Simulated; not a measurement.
# Ge3N4 (P6_3/m): converging the G0W0 gap

Wanted: a G0W0 gap for Ge3N4 (P6_3/m) that is converged in bands and cutoff, or an estimate of the limit.

Main program and level: unnamed code; G0W0 on PBE, plane waves, PAW.

### Step 1. The structure

It takes space group P6_3/m (No. 176, hexagonal). Conventional cell: a = 8.051 Å, b = 8.051 Å, c = 3.084 Å, α = 90.00°, β = 90.00°, γ = 120.00°. Ge has 4 N at 1.83 to 1.85 Å nearest. Nearest to N lie 3 Ge at 1.83 Å. N has 3 Ge at 1.84 to 1.85 Å nearest. Farther neighbours and most contacts between anions are not listed.

Structure file:

```xyz
14
Lattice="8.0509 0.0000 0.0000 -4.0255 6.9723 0.0000 0.0000 0.0000 3.0835" Properties=species:S:1:pos:R:3 pbc="T T T"
Ge    5.7275    1.6419    2.3126
Ge    1.4418    5.7811    0.7709
Ge    0.2602    2.8331    0.7709
Ge    3.7653    4.1392    2.3126
Ge    2.5836    1.1912    2.3126
Ge   -1.7020    5.3304    0.7709
N     4.0255    2.3241    2.3126
N     0.0000    4.6482    0.7709
N     1.4755    6.7821    2.3126
N     2.9152    4.6689    0.7709
N     6.6112    2.1132    0.7709
N    -2.5858    4.8591    2.3126
N     2.5499    0.1902    0.7709
N     1.1102    2.3034    2.3126
```

The cell and positions are those that the Materials Project relaxed with its own functionals (PBE, PBE+U or r2SCAN), kept fixed. The default PAW set here is soft_2. Its files were made with PBE.

### Step 2. 130 empty bands, screening to 48 eV

Now the one-shot GW correction: screening in the RPA, then the self-energy of the levels asked for.

The input, input.yaml:

```yaml
crystal:
  lattice:
    - [8.0509314886, 0.0, 0.0]
    - [-4.0254657443, 6.9723111933, 0.0]
    - [0.0, 0.0, 3.08352139]
  atoms:
    - { symbol: Ge, position: [0.8291483, 0.2354845, 0.75] }
    - { symbol: Ge, position: [0.5936638, 0.8291483, 0.25] }
    - { symbol: Ge, position: [0.2354845, 0.4063362, 0.25] }
    - { symbol: Ge, position: [0.7645155, 0.5936638, 0.75] }
    - { symbol: Ge, position: [0.4063362, 0.1708517, 0.75] }
    - { symbol: Ge, position: [0.1708517, 0.7645155, 0.25] }
    - { symbol: "N", position: [0.66666667, 0.33333333, 0.75] }
    - { symbol: "N", position: [0.33333333, 0.66666667, 0.25] }
    - { symbol: "N", position: [0.6696316, 0.97271698, 0.75] }
    - { symbol: "N", position: [0.69691462, 0.6696316, 0.25] }
    - { symbol: "N", position: [0.97271698, 0.30308538, 0.25] }
    - { symbol: "N", position: [0.02728302, 0.69691462, 0.75] }
    - { symbol: "N", position: [0.3303684, 0.02728302, 0.25] }
    - { symbol: "N", position: [0.30308538, 0.3303684, 0.75] }
kpoints:
  mp_grid: { grid: [3, 3, 4] }
hamiltonian:
  xc: pbe
scf:
  occupations: { method: fixed }
gw:
  n_empty_bands: 130
  ecut_chi: 48
  qp_bands: [v4, c4]
  qp_kpoints: band_edges
  screening: { model: contour_deformation }
```

The run is started by

```bash
$ dft run input.yaml --threads 2 --pin off --max-ram 92160MiB --backend cuda --events-out ev --progress --plain --runs-dir out --devices 1 --max-vram 13GiB  # rebuilt from the run's record
```

Numbers of over 12 decimals in the logs are rounded to 6 here.

The program printed:

```text
GPUs: using 1 of 1 available (devices: 1).
Engine: dft, x86_64-unknown-linux-gnu
Pseudopotentials: kind: paw
Pseudopotential: Ge, paw, valence charge 14, recommended cutoff 420 eV (normal), Ge.paw
Pseudopotential: N, paw, valence charge 5, recommended cutoff 420 eV (normal), N.paw
Functional definition: PBE
  parameter kappa = 0.804
  parameter beta = 0.066725
  exchange = pbe_x(kappa = kappa, mu = beta*pi^2/3)
  correlation = pbe_c(beta = beta)
device memory: the entry about to start is reckoned to put 2.8 GiB on a device that reports 72.5 GiB free (of which the cap on the GPU budget leaves the run 13.0 GiB)
GPU FFT provider: cuFFT
GPU libraries: cuBLAS 13.8.2, cuFFT 12.4.0, cuSOLVER 12.3.4
Crystal: 14 atoms, lattice volume = 173.089 Å³
Basis set: ecut = 420 eV, 3377 PW (Γ)
Bands: 76, of which v1, the nominal top of the filled ones, is band 62 counted from 1 (61 counted from 0)
Symmetry: 12 space group operations
Space group: P63/m (ITA 176), of the structure as read, at distance tolerance 5.6e-5 Å
k-points: 9 of 36
Non-local potential: Ge, projectors of the file, l = 0: 2, l = 1: 2, l = 2: 3, l = 3: 1
Non-local potential: N, projectors of the file, l = 0: 2, l = 1: 2, l = 2: 1
PAW form: soft (Blöchl's): semilocal exchange-correlation on the pseudo side does not see the compensation charge
PAW one-centre angular grid: Ge, 590 points (default); XC on 64 Gauss nodes
PAW one-centre angular grid: N, 110 points (default); XC on 64 Gauss nodes
Initial density: superposition of atomic densities (neutral atoms: chi_scale 0, normalization atom), corrected by the library's trained network
Initial wavefunctions: pseudopotential atomic-orbital guess
GPU buffer pool allocated for 69984 grid points (all kernels)
GPU transforms: local potential and band sums: pruned to the plane-wave sphere, on 54×54×24
Functional: x = pbe(κ = 0.804, μ = 0.219515), c = pbe(β = 0.066725)
SCF iter   1: F=—  HF=-28841.838718 eV  |F-HF|=—  |Δ(HF+E_count)|=         —  Δρ=2.52e-3  dr2=1.18e-2  ethr=1.77e-3  ⟨swp⟩=5.0  Hψ=2261  notcnv=0  defer=99
preconditioner: auto → Resta (q_TF=auto, 2.581 Å⁻¹)  ε∞=3.1  [insulator: Δε(μ)=2.202 eV  Ē_g=21.468 eV  n_scr=56 (ndim 8)  ℏωp=31.4 eV  f_vac=0.076  ε∞_Penn≈3.1]
SCF iter   2: F=—  HF=-28841.831487 eV  |F-HF|=—  |Δ(HF+E_count)|=   7.23e-3  Δρ=1.13e-3  dr2=2.03e-3  ethr=9.54e-6  ⟨swp⟩=2.0  Hψ=1373  notcnv=0  defer=103
SCF iter   3: F=—  HF=-28841.831841 eV  |F-HF|=—  |Δ(HF+E_count)|=   3.54e-4  Δρ=4.36e-4  dr2=3.83e-4  ethr=1.63e-6  ⟨swp⟩=2.0  Hψ=1186  notcnv=0  defer=103
SCF iter   4: F=—  HF=-28841.831898 eV  |F-HF|=—  |Δ(HF+E_count)|=   5.68e-5  Δρ=1.46e-4  dr2=6.39e-5  ethr=3.09e-7  ⟨swp⟩=2.0  Hψ=1158  notcnv=0  defer=95
SCF iter   5: F=—  HF=-28841.831914 eV  |F-HF|=—  |Δ(HF+E_count)|=   1.59e-5  Δρ=7.01e-5  dr2=1.24e-5  ethr=5.16e-8  ⟨swp⟩=2.0  Hψ=847  notcnv=0  defer=80
SCF iter   6: F=—  HF=-28841.831921 eV  |F-HF|=—  |Δ(HF+E_count)|=   7.51e-6  Δρ=3.95e-5  dr2=3.37e-6  ethr=9.97e-9  ⟨swp⟩=2.0  Hψ=893  notcnv=0  defer=80
SCF iter   7: F=—  HF=-28841.831922 eV  |F-HF|=—  |Δ(HF+E_count)|=   8.32e-7  Δρ=1.30e-5  dr2=2.60e-7  ethr=2.72e-9  ⟨swp⟩=2.7  Hψ=1101  notcnv=0  defer=80
SCF iter   8: F=-28841.831923 eV  HF=-28841.831923 eV  |F-HF|=7.08e-8  |Δ(HF+E_count)|=   6.06e-7  Δρ=3.17e-6  dr2=1.90e-8  ethr=8.06e-11  ⟨swp⟩=10.2  Hψ=2469  notcnv=0
SCF 1 converged in 8 iterations: F = -28841.831923 eV  dr2 = 1.90e-8
  greatest PAW one-centre occupation: 0.999 electrons in one spin orbital (limit 2), on the Ge atom at site 5 (counted from 0), in its partial waves of l = 2
device memory: the entry about to start is reckoned to put 3.5 GiB (of the 3.6 GiB reckoned in all, the device holds 0.1 GiB already) on a device that reports 71.0 GiB free (of which the cap on the GPU budget leaves the run 13.0 GiB)
NSCF: frozen V_eff on 9 k-points
the band table was solved once the SCF had ended and its energy, with any forces and stress, was formed, with the checks that follow a solve (2562 applications of the Hamiltonian). They found nothing against the state; the energy, forces and stress were not computed again (output.eigenvalues in the input reference)
device memory: the entry about to start is reckoned to put 2.8 GiB on a device that reports 72.0 GiB free (of which the cap on the GPU budget leaves the run 13.0 GiB)
NSCF: frozen V_eff on 9 k-points
G₀W₀ screening: q 1/9
[... further progress lines ...]
device memory: the entry about to start is reckoned to put 1.2 GiB on a device that reports 54.5 GiB free (of which the cap on the GPU budget leaves the run 13.0 GiB)
NSCF: frozen V_eff on 1 k-points
device memory: the entry about to start is reckoned to put 1.2 GiB on a device that reports 54.5 GiB free (of which the cap on the GPU budget leaves the run 13.0 GiB)
NSCF: frozen V_eff on 1 k-points
SCF converged after 8 iterations
Free energy (F): -28841.831923 eV
Harris-Foulkes:  -28841.831923 eV  (|F-HF|=7.08e-8)
Internal energy: -28841.831923 eV  (E = F + TS)
E sigma→0 (E₀):  -28841.831923 eV
Fermi energy:    8.881377 eV
--- Per-component energies (eV) ---
  E_band       = -802.775673
  E_kinetic    = 1729.564233
  E_local      = -16756.130528  (includes V_loc(G=0)·N_el)
  E_nonlocal   = 2909.561939
  E_hartree    = 7196.564121
  E_xc         = -931.954493
  E_vxc        = -997.471052  (∫ρ·V_xc dr)
  E_paw        = -13169.250480  (= ΣΔE_a)
  E_vpaw       = -2081.423246  (= ΣTr[D̂ρ^β])
  E_aug_tail   = 0.002219  (compensation charges beyond the density's cutoff)
  E_ewald      = -9820.188934
  E_smearing   = -0.000000  (= −TS)
  E_closure    = 0.000000  (closes the sum)
  Σ components = -28841.831923   (vs F -28841.831923, Δ=0.00e0)
--- Band table (eV; the first three rows and the last of 9) ---
  k-point 0: bands = [... 58 lower, 8.0253, 8.4371, 8.6549, 8.8814, 11.0421, 12.3862, 12.3862, 12.5878, ... 10 higher]
  k-point 1: bands = [... 58 lower, 7.7475, 7.9019, 7.9019, 8.7319, 13.1145, 13.5378, 13.5378, 14.9111, ... 10 higher]
  k-point 2: bands = [... 58 lower, 7.6779, 7.6779, 7.6779, 7.6779, 13.2576, 13.2576, 13.2576, 13.2576, ... 10 higher]
  k-point 8: bands = [... 58 lower, 7.8569, 7.8569, 7.9245, 7.9245, 12.9077, 12.9077, 13.9287, 13.9287, ... 10 higher]
--- G₀W₀: contour deformation, 6 samples at zero and on the imaginary axis and 1 off it, 36 q-points, 130 empty bands' worth ---
  eigenvalues of the whole cell's RPA ε∞ on this k-mesh (on a slab, of 1 + 4πα/V) = 4.9853, 4.9853, 5.6491; static W/v taken at q = 0 is 0.185612
  bands read: the sum over 192 bands ends inside a degenerate multiplet in 1 slot, whose members it reads at an even weight; the widest, k=1: bands 192 to 193 (counted from 1) at 1/2 each
  gw.qp_kpoints: band_edges: 8 of 9 stored k-points solved, in 1 pass; an edge of the gap read off the rows below is read off those points alone
    valence top: of the k-points left out ik 7 came nearest to being solved in a further pass, in band 62 (counted from 1, as in the quasiparticle table): it holds the edge there only if its correction is more favourable than any solved in that band by at least 0.673 eV; those differ by 0.247 eV
    conduction bottom: of the k-points left out ik 7 came nearest to being solved in a further pass, in band 63 (counted from 1, as in the quasiparticle table): it holds the edge there only if its correction is more favourable than any solved in that band by at least 2.143 eV; those differ by 0.490 eV
    ik  band        ε_KS         Σx   Σc(E_QP)       V_xc       Z   E_QP_lin       E_QP  E_QP is
     0    59      8.0253   -22.3769     3.7335   -18.5388  0.7823     7.9205     7.9207  root
     0    60      8.4371   -21.9492     4.1143   -17.7010  0.7745     8.3030     8.3033  root
     0    61      8.6549   -22.3035     4.0832   -18.1167  0.7745     8.5510     8.5512  root
     0    62      8.8814   -22.5094     4.1824   -18.2448  0.7740     8.7991     8.7992  root
     0    63     11.0421   -12.8493    -3.5683   -17.6456  0.8169    12.2838    12.2702  root
     0    64     12.3862   -11.1136    -3.9110   -16.3547  0.8153    13.7354    13.7162  root
     0    65     12.3862   -11.1136    -3.9110   -16.3547  0.8153    13.7354    13.7162  root
     0    66     12.5878    -9.5351    -3.9646   -14.6742  0.8210    13.7772    13.7622  root
     1    59      7.7475   -21.8804     4.0053   -17.6315  0.7755     7.5031     7.5039  root
     1    60      7.9019   -21.8694     3.9922   -17.6725  0.7766     7.6966     7.6971  root
     1    61      7.9019   -21.8694     3.9922   -17.6725  0.7766     7.6966     7.6971  root
     1    62      8.7319   -22.0706     4.1274   -17.8554  0.7755     8.6441     8.6442  root
     1    63     13.1145   -12.9393    -3.8517   -18.3686  0.8039    14.7223    14.6921  root
     1    64     13.5378   -10.8123    -4.0515   -16.2738  0.8120    14.9717    14.9478  root
     1    65     13.5378   -10.8123    -4.0515   -16.2738  0.8120    14.9717    14.9478  root
     1    66     14.9111   -10.7711    -4.3930   -16.6986  0.8009    16.4811    16.4455  root
     2    59      7.6779   -21.5898     4.2378   -17.0232  0.7703     7.3476     7.3490  root
     2    60      7.6779   -21.5898     4.2378   -17.0232  0.7703     7.3476     7.3490  root
     2    61      7.6779   -21.5898     4.2378   -17.0232  0.7703     7.3476     7.3490  root
     2    62      7.6779   -21.5898     4.2378   -17.0232  0.7703     7.3476     7.3490  root
     2    63     13.2576    -9.4157    -3.8487   -14.3518  0.8214    14.3571    14.3449  root
     2    64     13.2576    -9.4157    -3.8487   -14.3518  0.8214    14.3571    14.3449  root
     2    65     13.2576    -9.4157    -3.8487   -14.3518  0.8214    14.3571    14.3449  root
     2    66     13.2576    -9.4157    -3.8487   -14.3518  0.8214    14.3571    14.3449  root
[...]
8    59      7.8569   -21.6593     4.1423   -17.2421  0.7737     7.5810     7.5820  root
     8    60      7.8569   -21.6593     4.1423   -17.2421  0.7737     7.5810     7.5820  root
     8    61      7.9245   -21.5879     4.1732   -17.1523  0.7720     7.6613     7.6622  root
     8    62      7.9245   -21.5879     4.1732   -17.1523  0.7720     7.6613     7.6622  root
     8    63     12.9077   -10.9436    -3.9055   -16.1671  0.8181    14.2444    14.2257  root
     8    64     12.9077   -10.9436    -3.9055   -16.1671  0.8181    14.2444    14.2257  root
     8    65     13.9287   -10.8353    -3.9274   -16.2002  0.8117    15.3915    15.3663  root
     8    66     13.9287   -10.8353    -3.9274   -16.2002  0.8117    15.3915    15.3663  root
```

The job ended after 8.4 s (1 × NVIDIA H100 80GB HBM3 (shared by 6 runs) with 2 threads of AMD EPYC 7R13 (Zen 3), shared host; peak memory 1.2 GiB; 11 s of CPU time).

This step gave:

| Quantity | Value |
| --- | --- |
| bands summed | 192 |
| RPA ε∞ on this mesh (eigenvalues) | 4.985, 4.985, 5.649 |
| plane waves in the screening matrix | 129 |
| q-points in the mesh | 36 |
| G0W0 gap on the mesh | 3.471 eV |
| k of the valence top | 0, 0, 0 |
| k of the conduction bottom | 0, 0, 0 |
| starting gap on the mesh | 2.161 eV |
| Z at the valence top | 0.7740 |
| Z at the conduction bottom | 0.8169 |
| least direct G0W0 gap on the computed points | 3.471 eV |

The gap on the mesh goes from 2.16 eV to 3.47 eV, a correction of +1.31 eV. Between the two edge states, bare exchange in place of the xc potential would open the gap by 9.06 eV, and correlation takes back 7.75 eV.

### Step 3. 369 empty bands, screening to 96 eV

Bands and screening cutoff are moved together, since each hides the error of the other.

Changes to input.yaml since step 2:

```diff
@@ -27,4 +27,4 @@
 gw:
-  n_empty_bands: 130
-  ecut_chi: 48
+  n_empty_bands: 369
+  ecut_chi: 96
   qp_bands: [v4, c4]
```

The program printed:

```text
GPUs: using 1 of 1 available (devices: 1).
[...]
GPU FFT provider: cuFFT
GPU libraries: cuBLAS 13.8.2, cuFFT 12.4.0, cuSOLVER 12.3.4
Crystal: 14 atoms, lattice volume = 173.089 Å³
Basis set: ecut = 420 eV, 3377 PW (Γ)
Bands: 76, of which v1, the nominal top of the filled ones, is band 62 counted from 1 (61 counted from 0)
Symmetry: 12 space group operations
[...]
k-points: 9 of 36
[...]
GPU buffer pool allocated for 69984 grid points (all kernels)
[...]
SCF iter   1: F=—  HF=-28841.838718 eV  |F-HF|=—  |Δ(HF+E_count)|=         —  Δρ=2.52e-3  dr2=1.18e-2  ethr=1.77e-3  ⟨swp⟩=5.0  Hψ=2261  notcnv=0  defer=99
[...]
SCF iter   8: F=-28841.831923 eV  HF=-28841.831923 eV  |F-HF|=7.08e-8  |Δ(HF+E_count)|=   6.06e-7  Δρ=3.17e-6  dr2=1.90e-8  ethr=8.06e-11  ⟨swp⟩=10.2  Hψ=2469  notcnv=0
SCF 1 converged in 8 iterations: F = -28841.831923 eV  dr2 = 1.90e-8
[...]
NSCF: frozen V_eff on 9 k-points
[...]
G₀W₀ screening: q 1/9
[... further progress lines ...]
[...]
SCF converged after 8 iterations
Free energy (F): -28841.831923 eV
[...]
Internal energy: -28841.831923 eV  (E = F + TS)
E sigma→0 (E₀):  -28841.831923 eV
Fermi energy:    8.881377 eV
[...]
--- Band table (eV; the first three rows and the last of 9) ---
  k-point 0: bands = [... 58 lower, 8.0253, 8.4371, 8.6549, 8.8814, 11.0421, 12.3862, 12.3862, 12.5878, ... 10 higher]
  k-point 1: bands = [... 58 lower, 7.7475, 7.9019, 7.9019, 8.7319, 13.1145, 13.5378, 13.5378, 14.9111, ... 10 higher]
  k-point 2: bands = [... 58 lower, 7.6779, 7.6779, 7.6779, 7.6779, 13.2576, 13.2576, 13.2576, 13.2576, ... 10 higher]
  k-point 8: bands = [... 58 lower, 7.8569, 7.8569, 7.9245, 7.9245, 12.9077, 12.9077, 13.9287, 13.9287, ... 10 higher]
[...]
0    59      8.0253   -22.3769     3.3410   -18.5388  0.7756     7.5254     7.5282  root
     0    60      8.4371   -21.9492     3.7354   -17.7010  0.7672     7.9212     7.9244  root
     0    61      8.6549   -22.3035     3.6959   -18.1167  0.7679     8.1610     8.1639  root
     0    62      8.8814   -22.5094     3.7904   -18.2448  0.7670     8.4045     8.4072  root
     0    63     11.0421   -12.8493    -3.7889   -17.6456  0.8080    12.0576    12.0496  root
     0    64     12.3862   -11.1136    -4.2509   -16.3547  0.8095    13.3859    13.3763  root
     0    65     12.3862   -11.1136    -4.2509   -16.3547  0.8095    13.3859    13.3763  root
     0    66     12.5878    -9.5351    -4.3201   -14.6742  0.8177    13.4134    13.4068  root
[...]
8    63     12.9077   -10.9436    -4.2734   -16.1671  0.8132    13.8664    13.8578  root
     8    64     12.9077   -10.9436    -4.2734   -16.1671  0.8132    13.8664    13.8578  root
     8    65     13.9287   -10.8353    -4.3445   -16.2002  0.8068    14.9606    14.9492  root
     8    66     13.9287   -10.8353    -4.3445   -16.2002  0.8068    14.9606    14.9492  root
```

Run time: 18 s. Hardware: 1 × NVIDIA H100 80GB HBM3 (shared by 6 runs) with 2 threads; peak memory 1.5 GiB; 26 s of CPU time.

This step gave:

```yaml
bands_summed: 431
rpa_eps_infinity_on_this_mesh_eigenvalues: 4.889, 4.889, 5.521
plane_waves_in_the_screening_matrix: 377
q_points_in_the_mesh: 36
g0w0_gap_on_the_mesh: 3.642 eV
k_of_the_valence_top: 0, 0, 0
k_of_the_conduction_bottom: 0, 0, 0
starting_gap_on_the_mesh: 2.161 eV
z_at_the_valence_top: 0.7670
z_at_the_conduction_bottom: 0.8080
least_direct_g0w0_gap_on_the_computed_points: 3.642 eV
```

Against the run with 3×3×4 mesh, 130 empty bands, screening to 48 eV, the gap moves by +0.17 eV.

### Step 4. 795 empty bands, screening to 160 eV

Changes to input.yaml since step 3:

```diff
@@ -27,4 +27,4 @@
 gw:
-  n_empty_bands: 369
-  ecut_chi: 96
+  n_empty_bands: 795
+  ecut_chi: 160.0
   qp_bands: [v4, c4]
```

The program printed:

```text
GPUs: using 1 of 1 available (devices: 1).
[...]
GPU FFT provider: cuFFT
GPU libraries: cuBLAS 13.8.2, cuFFT 12.4.0, cuSOLVER 12.3.4
Crystal: 14 atoms, lattice volume = 173.089 Å³
Basis set: ecut = 420 eV, 3377 PW (Γ)
Bands: 76, of which v1, the nominal top of the filled ones, is band 62 counted from 1 (61 counted from 0)
Symmetry: 12 space group operations
[...]
k-points: 9 of 36
[...]
0    66     12.5878    -9.5351    -4.5236   -14.6742  0.8170    13.2068    13.2032  root
[...]
8    63     12.9077   -10.9436    -4.5223   -16.1671  0.8116    13.6133    13.6088  root
     8    64     12.9077   -10.9436    -4.5223   -16.1671  0.8116    13.6133    13.6088  root
     8    65     13.9287   -10.8353    -4.6029   -16.2002  0.8052    14.6968    14.6908  root
     8    66     13.9287   -10.8353    -4.6029   -16.2002  0.8052    14.6968    14.6908  root
[key lines of the parts left out:]
SCF converged after 8 iterations
Free energy (F): -28841.831923 eV
Fermi energy:    8.881377 eV
```

It took 39 s on 1 × NVIDIA H100 80GB HBM3 (shared by 6 runs) with 2 threads; peak memory 2.4 GiB; 58 s of CPU time.

Numbers from this step:

```
bands summed                                 : 857
RPA ε∞ on this mesh (eigenvalues)            : 4.874, 4.874, 5.496
plane waves in the screening matrix          : 793
G0W0 gap on the mesh                         : 3.639 eV
k of the valence top                         : 0, 0, 0
k of the conduction bottom                   : 0, 0, 0
starting gap on the mesh                     : 2.161 eV
least direct G0W0 gap on the computed points : 3.639 eV
```

Against the run with 3×3×4 mesh, 369 empty bands, screening to 96 eV, the gap moves by −0.004 eV.

[end of part 1 of 2]

[Paths, hosts, dates, memory and timing lines, banners, echoed tables and standing remarks are left out of the program output.]

[Logs are printed without paths, hosts, clocks, repeated set-up lines and the standing remarks that a program may print on its own settings, such as how far it seeks lower states.]

[Runs of the session that timed out or met a known fault of the program may be left out.]

[Cells called generated may have been cut or substituted from an entry of the Crystallography Open Database or the Materials Project.]

[Hosts, paths, dates, database ids (printed as entryN), source tags and the programs' standing remarks are cut or masked in the printed files.]
